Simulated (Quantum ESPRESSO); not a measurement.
# Angle-resolved view of monolayer TiSeS, part 3 of 8

Aim: the bands that angle-resolved photoemission would see on monolayer TiSeS, and the vacuum level.

Quantum ESPRESSO 7.5; DFT, PBEsol, plane waves, ultrasoft GBRV pseudopotentials, scalar-relativistic.

So far. Step 2 (The crystal that the slab is cut from): The run ends at a pressure of -2.86 GPa, with forces up to 0.17 eV/Å.

## (4) Self-consistent run

The self-consistent run comes first.

Contents of scf.in:

```
&control
  calculation = 'scf'
  prefix = 'pes'
  outdir = './tmp'
  pseudo_dir = './pp'
  tprnfor = .true.
  tefield = .true.
  dipfield = .true.
/
&system
  ibrav = 0
  nat = 3
  ntyp = 3
  ecutwfc = 40.0
  ecutrho = 200.0
  occupations = 'smearing'
  nbnd = 20
  smearing = 'fd'
  degauss = 0.00367
  edir = 3
  emaxpos = 0.98
  eopreg = 0.04
  eamp = 0.0
/
&electrons
  conv_thr = 1.8e-08
  mixing_beta = 0.3
  electron_maxstep = 120
  mixing_mode = 'local-TF'
/
ATOMIC_SPECIES
Se 78.9710 se_pbesol_v1.uspp.F.UPF
Ti 47.8670 ti_pbesol_v1.4.uspp.F.UPF
S 32.0600 s_pbesol_v1.4.uspp.F.UPF
CELL_PARAMETERS angstrom
 3.364245510 -0.000000010 0.000000000
 -1.682122770 2.913522140 0.000000000
 0.000000000 0.000000000 17.920309110
ATOMIC_POSITIONS crystal
Se 0.666666660 0.333333330 0.583888890
Ti 0.333333340 0.666666670 0.492519770
S -0.000000000 0.000000000 0.416334880
K_POINTS automatic
12 12 1 0 0 0
```

Launch:

```sh
> OMP_NUM_THREADS=1 mpirun -n 4 pw.x -nk 4 -in scf.in > scf.out
```

Log:

```text
[banner, memory and clock lines left out]
Program PWSCF v.7.5 starts

          URL

     Presently no symmetry can be used with electric field

     G-vector sticks info

     bravais-lattice index     =            0
     lattice parameter (alat)  =       6.3575  a.u.
     unit-cell volume          =    1185.3541 (a.u.)^3
     number of atoms/cell      =            3
     number of atomic types    =            3
     number of electrons       =        24.00
     number of Kohn-Sham states=           20
     kinetic-energy cutoff     =      40.0000  Ry
     charge density cutoff     =     200.0000  Ry
     scf convergence threshold =      1.8E-08
     mixing beta               =       0.3000
     number of iterations used =            8  local-TF  mixing
     Exchange-correlation= SLA  PW   PSX  PSC
                           (   1   4  10   8   0   0   0)

     celldm(1)=   6.357503  celldm(2)=   0.000000  celldm(3)=   0.000000
     celldm(4)=   0.000000  celldm(5)=   0.000000  celldm(6)=   0.000000

     crystal axes: (cart. coord. in units of alat)
               a(1) = (   1.000000  -0.000000   0.000000 )
               a(2) = (  -0.500000   0.866025   0.000000 )
               a(3) = (   0.000000   0.000000   5.326695 )

     reciprocal axes: (cart. coord. in units 2 pi/alat)
               b(1) = (  1.000000  0.577350 -0.000000 )
               b(2) = (  0.000000  1.154701 -0.000000 )
               b(3) = ( -0.000000 -0.000000  0.187734 )

     PseudoPot. # 1 for Se read from file:
     ./pp/se_pbesol_v1.uspp.F.UPF
     Pseudo is Ultrasoft + core correction, Zval =  6.0
     Generated by new atomic code, or converted to UPF format
     Using radial grid of  877 points,  6 beta functions with:
                l(1) =   0
                l(2) =   0
                l(3) =   1
                l(4) =   1
                l(5) =   2
                l(6) =   2
     Q(r) pseudized with  8 coefficients,  rinner =    1.300   1.300   1.300
                                                       1.300   1.300

     PseudoPot. # 2 for Ti read from file:
     ./pp/ti_pbesol_v1.4.uspp.F.UPF
     Pseudo is Ultrasoft + core correction, Zval = 12.0
     Generated by new atomic code, or converted to UPF format
     Using radial grid of  851 points,  6 beta functions with:
                l(1) =   0
                l(2) =   0
                l(3) =   1
                l(4) =   1
                l(5) =   2
                l(6) =   2
     Q(r) pseudized with  6 coefficients,  rinner =    1.000   1.000   1.000
                                                       1.000   1.000

     PseudoPot. # 3 for S  read from file:
     ./pp/s_pbesol_v1.4.uspp.F.UPF
     Pseudo is Ultrasoft + core correction, Zval =  6.0
     Generated by new atomic code, or converted to UPF format
     Using radial grid of  907 points,  6 beta functions with:
                l(1) =   0
                l(2) =   0
                l(3) =   1
                l(4) =   1
                l(5) =   2
                l(6) =   2
     Q(r) pseudized with  8 coefficients,  rinner =    1.300   1.300   1.300
                                                       1.300   1.300

     atomic species   valence    mass     pseudopotential
     Se                6.00    78.97100     Se( 1.00)
     Ti               12.00    47.86700     Ti( 1.00)
     S                 6.00    32.06000     S ( 1.00)

     No symmetry found

   Cartesian axes

     site n.     atom                  positions (alat units)
         1        Se     tau(   1) = (   0.5000000   0.2886751   3.1101979  )
         2        Ti     tau(   2) = (   0.0000000   0.5773503   2.6235025  )
         3        S      tau(   3) = (   0.0000000   0.0000000   2.2176888  )

     number of k points=    74  Fermi-Dirac smearing, width (Ry)=  0.0037
                       cart. coord. in units 2pi/alat
        k(    1) = (   0.0000000   0.0000000   0.0000000), wk =   0.0138889
        k(    2) = (   0.0000000   0.0962250   0.0000000), wk =   0.0277778
        k(    3) = (   0.0000000   0.1924501   0.0000000), wk =   0.0277778
        k(    4) = (   0.0000000   0.2886751   0.0000000), wk =   0.0277778
        k(    5) = (   0.0000000   0.3849002   0.0000000), wk =   0.0277778
        k(    6) = (   0.0000000   0.4811252   0.0000000), wk =   0.0277778
        k(    7) = (  -0.0000000  -0.5773503   0.0000000), wk =   0.0138889
        k(    8) = (   0.0833333   0.0481125   0.0000000), wk =   0.0277778
        k(    9) = (   0.0833333   0.1443376   0.0000000), wk =   0.0277778
        k(   10) = (   0.0833333   0.2405626   0.0000000), wk =   0.0277778
        k(   11) = (   0.0833333   0.3367877   0.0000000), wk =   0.0277778
        k(   12) = (   0.0833333   0.4330127   0.0000000), wk =   0.0277778
        k(   13) = (   0.0833333   0.5292377   0.0000000), wk =   0.0277778
        k(   14) = (   0.0833333  -0.5292377   0.0000000), wk =   0.0277778
        k(   15) = (   0.0833333  -0.4330127   0.0000000), wk =   0.0277778
        k(   16) = (   0.0833333  -0.3367876   0.0000000), wk =   0.0277778
[...]
k(   67) = (   0.4166667   0.1443376   0.0000000), wk =   0.0277778
        k(   68) = (  -0.5000000  -0.2886751   0.0000000), wk =   0.0138889
        k(   69) = (  -0.5000000  -0.1924501   0.0000000), wk =   0.0277778
        k(   70) = (  -0.5000000  -0.0962250   0.0000000), wk =   0.0277778
        k(   71) = (  -0.5000000  -0.0000000   0.0000000), wk =   0.0277778
        k(   72) = (  -0.5000000   0.0962250   0.0000000), wk =   0.0277778
        k(   73) = (  -0.5000000   0.1924501   0.0000000), wk =   0.0277778
        k(   74) = (  -0.5000000  -0.8660254   0.0000000), wk =   0.0138889

     Dense  grid:    56667 G-vectors     FFT dimensions: (  30,  30, 160)

     Smooth grid:    40403 G-vectors     FFT dimensions: (  25,  25, 144)

     Check: negative core charge=   -0.000001

     Initial potential from superposition of free atoms

     starting charge      22.9999, renormalised to      24.0000

     negative rho (up, down):  3.624E-03 0.000E+00

     Adding external electric field

     Computed dipole along edir(3) :
        Dipole               -0.1340 Ry au,         -0.3407 Debye
        Dipole field         -0.0014 Ry au,

        Potential amp.        0.0924 Ry
        Total length         32.5099 bohr

     Starting wfcs are   18 randomized atomic wfcs +    2 random wfcs

     per-process dynamical memory:    70.1 Mb

     Self-consistent Calculation

     iteration #  1     ecut=    40.00 Ry     beta= 0.30
[...]
-3.3180  -2.4793  -1.9927  -1.2881  -0.2496   0.6955   0.7167   2.1480
     2.8067   4.1927   4.6473   5.2401

          k = 0.0000 0.2887 0.0000 (  5095 PWs)   bands (ev):

   -58.0004 -34.3982 -34.3493 -34.3373 -14.0568 -13.3592  -4.9839  -4.7734
    -3.7145  -3.3162  -2.1060  -1.6146  -0.4989   0.8617   0.8617   2.1922
     2.7738   4.7846   5.1887   5.8064

          k = 0.0000 0.3849 0.0000 (  5065 PWs)   bands (ev):

   -57.9966 -34.4368 -34.3461 -34.3411 -13.6242 -13.1810  -5.4247  -4.8176
    -4.2573  -3.3820  -2.4874  -1.7604  -0.7199   0.8805   1.0422   2.6234
     2.8358   5.3241   5.7210   6.2662

          k = 0.0000 0.4811 0.0000 (  5061 PWs)   bands (ev):

   -57.9938 -34.4649 -34.3526 -34.3350 -13.2784 -13.0173  -6.0652  -5.1526
    -3.9397  -3.4673  -2.8210  -1.7959  -0.8484   0.8696   1.2109   2.9025
     3.0576   5.1199   5.6424   6.6786

          k =-0.0000-0.5774 0.0000 (  5062 PWs)   bands (ev):

   -57.9928 -34.4752 -34.3549 -34.3328 -13.1601 -12.9308  -6.3450  -5.2358
    -3.8457  -3.5043  -2.8977  -1.7988  -0.8951   0.8668   1.2756   2.9276
     3.2126   5.0978   5.3516   6.6558

          k = 0.0833 0.0481 0.0000 (  5081 PWs)   bands (ev):

   -58.0070 -34.3639 -34.3302 -34.3220 -14.6916 -13.6311  -5.6364  -3.7349
    -3.3573  -2.3355  -1.1345  -0.8004  -0.1120   0.3087   0.4624   2.6343
     2.9411   3.8114   4.2798   4.8238

          k = 0.0833 0.1443 0.0000 (  5095 PWs)   bands (ev):

[...]
2.7123   4.0705   4.5297   5.1138

          k = 0.0833 0.2406 0.0000 (  5096 PWs)   bands (ev):

[...]
2.5465   4.5567   4.9975   5.6001

          k = 0.0833 0.3368 0.0000 (  5070 PWs)   bands (ev):

[...]
2.7394   5.2397   5.5632   6.2228

          k = 0.0833 0.4330 0.0000 (  5061 PWs)   bands (ev):

[...]
3.0254   5.4904   6.1958   6.3283

          k = 0.0833 0.5292 0.0000 (  5051 PWs)   bands (ev):

[...]
3.1776   5.3899   5.7113   7.0108

          k = 0.0833-0.5292 0.0000 (  5051 PWs)   bands (ev):

[...]
3.1776   5.3899   5.7113   7.0109

          k = 0.0833-0.4330 0.0000 (  5061 PWs)   bands (ev):

[...]
3.0254   5.4904   6.1958   6.3283

          k = 0.0833-0.3368 0.0000 (  5070 PWs)   bands (ev):

[...]
2.7394   5.2397   5.5632   6.2228

          k = 0.0833-0.2406 0.0000 (  5096 PWs)   bands (ev):

[...]
k = 0.0833-0.1443 0.0000 (  5095 PWs)   bands (ev):

[...]
k = 0.0833-0.0481 0.0000 (  5081 PWs)   bands (ev):

[...]
k = 0.1667 0.0962 0.0000 (  5109 PWs)   bands (ev):

[...]
k = 0.1667 0.1925 0.0000 (  5096 PWs)   bands (ev):

[...]
k = 0.1667 0.2887 0.0000 (  5061 PWs)   bands (ev):

[...]
k = 0.1667 0.3849 0.0000 (  5058 PWs)   bands (ev):

[...]
k = 0.1667-0.4811 0.0000 (  5044 PWs)   bands (ev):

[...]
k = 0.1667-0.3849 0.0000 (  5058 PWs)   bands (ev):

[...]
k = 0.1667-0.2887 0.0000 (  5061 PWs)   bands (ev):

[...]
k = 0.1667-0.1925 0.0000 (  5096 PWs)   bands (ev):

[...]
k = 0.1667-0.0962 0.0000 (  5109 PWs)   bands (ev):

[...]
k = 0.2500-0.4330 0.0000 (  5046 PWs)   bands (ev):

[...]
k = 0.2500-0.3368 0.0000 (  5058 PWs)   bands (ev):

[...]
k = 0.2500-0.2406 0.0000 (  5070 PWs)   bands (ev):

[...]
k = 0.2500-0.1443 0.0000 (  5095 PWs)   bands (ev):

[...]
k = 0.2500-0.0481 0.0000 (  5096 PWs)   bands (ev):

[...]
k = 0.3333-0.3849 0.0000 (  5044 PWs)   bands (ev):

[...]
k = 0.3333-0.2887 0.0000 (  5061 PWs)   bands (ev):

[...]
k = 0.3333-0.1925 0.0000 (  5065 PWs)   bands (ev):

[...]
k = 0.3333-0.0962 0.0000 (  5070 PWs)   bands (ev):

[...]
k = 0.4167 0.2406 0.0000 (  5061 PWs)   bands (ev):

[...]
k = 0.4167 0.3368 0.0000 (  5051 PWs)   bands (ev):

[...]
k = 0.4167 0.4330 0.0000 (  5026 PWs)   bands (ev):

[...]
k = 0.4167 0.5292 0.0000 (  5025 PWs)   bands (ev):

[...]
k = 0.4167 0.6255 0.0000 (  5025 PWs)   bands (ev):

[...]
k = 0.4167 0.7217 0.0000 (  5026 PWs)   bands (ev):

[...]
k = 0.4167-0.3368 0.0000 (  5051 PWs)   bands (ev):

[...]
k = 0.4167-0.2406 0.0000 (  5061 PWs)   bands (ev):

[...]
k = 0.4167-0.1443 0.0000 (  5061 PWs)   bands (ev):

[...]
k = 0.4167-0.0481 0.0000 (  5058 PWs)   bands (ev):

[...]
k = 0.4167 0.0481 0.0000 (  5058 PWs)   bands (ev):

[...]
k = 0.4167 0.1443 0.0000 (  5061 PWs)   bands (ev):

[...]
3.0254   5.4904   6.1958   6.3283

          k =-0.5000-0.2887 0.0000 (  5062 PWs)   bands (ev):

[...]
3.2126   5.0978   5.3516   6.6558

          k =-0.5000-0.1925 0.0000 (  5051 PWs)   bands (ev):

[...]
3.1776   5.3899   5.7113   7.0108

          k =-0.5000-0.0962 0.0000 (  5044 PWs)   bands (ev):

[...]
3.1206   5.8658   6.4629   6.9677

          k =-0.5000-0.0000 0.0000 (  5046 PWs)   bands (ev):

   -57.9928 -34.4453 -34.3851 -34.3329 -13.1328 -12.9934  -5.4578  -5.1601
    -4.0897  -3.7677  -3.4352  -2.7933   0.2325   0.6349   1.0985   2.0101
     3.0901   6.2249   6.5076   7.0820

          k =-0.5000 0.0962 0.0000 (  5044 PWs)   bands (ev):

   -57.9928 -34.4550 -34.3754 -34.3328 -13.1415 -12.9760  -5.7915  -5.1405
    -3.9259  -3.7419  -3.1191  -2.8023  -0.0491   0.7949   1.1195   2.1855
     3.1206   5.8658   6.4629   6.9676

          k =-0.5000 0.1925 0.0000 (  5051 PWs)   bands (ev):

   -57.9928 -34.4693 -34.3609 -34.3328 -13.1548 -12.9451  -6.1920  -5.2016
    -3.8463  -3.5986  -2.8698  -2.3321  -0.5235   0.8692   1.2156   2.6295
     3.1776   5.3899   5.7113   7.0109

          k =-0.5000-0.8660 0.0000 (  5062 PWs)   bands (ev):

   -57.9928 -34.4752 -34.3549 -34.3328 -13.1601 -12.9308  -6.3450  -5.2358
    -3.8457  -3.5043  -2.8977  -1.7988  -0.8951   0.8668   1.2756   2.9276
     3.2126   5.0978   5.3516   6.6558

     the Fermi energy is    -0.8385 ev

!    total energy              =    -186.73096251 Ry
     estimated scf accuracy    <          3.2E-09 Ry
     smearing contrib. (-TS)   =      -0.00059565 Ry
     internal energy E=F+TS    =    -186.73036685 Ry

     The total energy is F=E-TS. E is the sum of the following terms:
     one-electron contribution =    -743.11049623 Ry
     hartree contribution      =     372.09420115 Ry
     xc contribution           =     -55.69432280 Ry
     ewald contribution        =     239.98024990 Ry
     electric field correction =       0.00000113 Ry

     convergence has been achieved in  19 iterations

     negative rho (up, down):  3.521E-03 0.000E+00

     Forces acting on atoms (cartesian axes, Ry/au):

     atom    1 type  1   force =    -0.00000002    0.00000003    0.00294163
     atom    2 type  2   force =    -0.00000006   -0.00000016   -0.00126467
     atom    3 type  3   force =     0.00000008    0.00000013   -0.00167696

     Total force =     0.003615     Total SCF correction =     0.000267

     XML data file, charge density, pseudopotentials, collected wavefunctions

                                        0.00s GPU  (    1713 calls)
[key lines of the parts left out:]
Dipole field          0.0001 Ry au,
```

Run time: 46 s. Hardware: 4 MPI ranks of Intel Xeon Platinum 8488C (Sapphire Rapids), shared host; 3.1 min of CPU time.

This step gave:

- free energy: -2540.6042 eV

## (5) Planar potential and vacuum level

pp.x writes the bare plus Hartree potential and average.x takes its planar mean, whose flat part in the vacuum is the vacuum level.

Contents of pp.in:

```
&inputpp
  prefix = 'pes'
  outdir = './tmp'
  filplot = 'v.dat'
  plot_num = 11
/
```

Contents of average.in:

```
1
v.dat
1.0
400
3
3.779
```

Launch:

```sh
> OMP_NUM_THREADS=1 pp.x -in pp.in > pp.out
> OMP_NUM_THREADS=1 average.x < average.in > average.out
```

Log:

```text
[banner, memory and clock lines left out]
Program POST-PROC v.7.5 starts

          URL

     ./tmp/pes.save/

     IMPORTANT: XC functional enforced from input :
     Exchange-correlation= PBESOL
                           (   1   4  10   8   0   0   0)
     Any further DFT definition will be discarded
     Please, verify this is what you really want

     G-vector sticks info

     Check: negative core charge=   -0.000001

     negative rho (up, down):  3.521E-03 0.000E+00

     Adding external electric field

     Computed dipole along edir(3) :
        Dipole                0.0103 Ry au,          0.0262 Debye
        Dipole field          0.0001 Ry au,

        Potential amp.       -0.0071 Ry
        Total length         32.5099 bohr

     Calling punch_plot, plot_num =  11

     Adding external electric field

     Computed dipole along edir(3) :
        Dipole                0.0103 Ry au,          0.0262 Debye
        Dipole field          0.0001 Ry au,

        Potential amp.       -0.0071 Ry
        Total length         32.5099 bohr

     Writing data to file  v.dat
     Message from routine chdens:
     namelist plot not found or invalid, exiting
```

Elapsed: 3.5 s, on 1 MPI rank.

This step gave:

| Property | Result |
| --- | --- |
| work function, upper face | 5.389 eV |
| work function, lower face | 5.490 eV |

From the Fermi level. The planar mean, electrostatic potential by z:

z (Å), planar mean, electrostatic potential (eV) and a bar from the least value:
```
      0.0        5.4 ##############################
      0.5        5.5 ##############################
      1.0        5.5 ##############################
      1.5        5.5 ##############################
      2.0        5.5 ##############################
      2.5        5.5 ##############################
      3.0        5.5 ##############################
      3.5        5.5 ##############################
      4.0        5.5 ##############################
      4.5        5.5 ##############################
      5.0        5.5 ##############################
      5.5        5.4 ##############################
      6.0        5.1 #############################
      6.5        3.3 ###########################
      7.0       -4.4 ################
      7.5      -12.1 ####
      8.0       -7.3 ###########
      8.5      -11.6 #####
      9.0      -13.7 ##
      9.5       -5.1 ###############
     10.0       -8.7 #########
     10.5      -15.2 
     11.0       -4.8 ###############
     11.5        3.1 ###########################
     12.0        4.9 #############################
     12.5        5.3 ##############################
     13.0        5.4 ##############################
     13.5        5.4 ##############################
     14.0        5.4 ##############################
     14.5        5.4 ##############################
     15.0        5.4 ##############################
     15.5        5.4 ##############################
     16.0        5.4 ##############################
     16.5        5.4 ##############################
     17.0        5.4 ##############################
     17.5        5.4 ##############################
```

[end of part 3 of 8]

[Logs are printed without paths, hosts, clocks, repeated set-up lines and the standing remarks that a program may print on its own settings, such as how far it seeks lower states.]

[Hosts, paths, dates, database ids (printed as entryN), source tags and the programs' standing remarks are cut or masked in the printed files.]

[Maps of the electrostatic potential energy from the unnamed code leave out the sawtooth potential of an applied field or a dipole correction, so their vacuum need not be flat; work functions include it.]
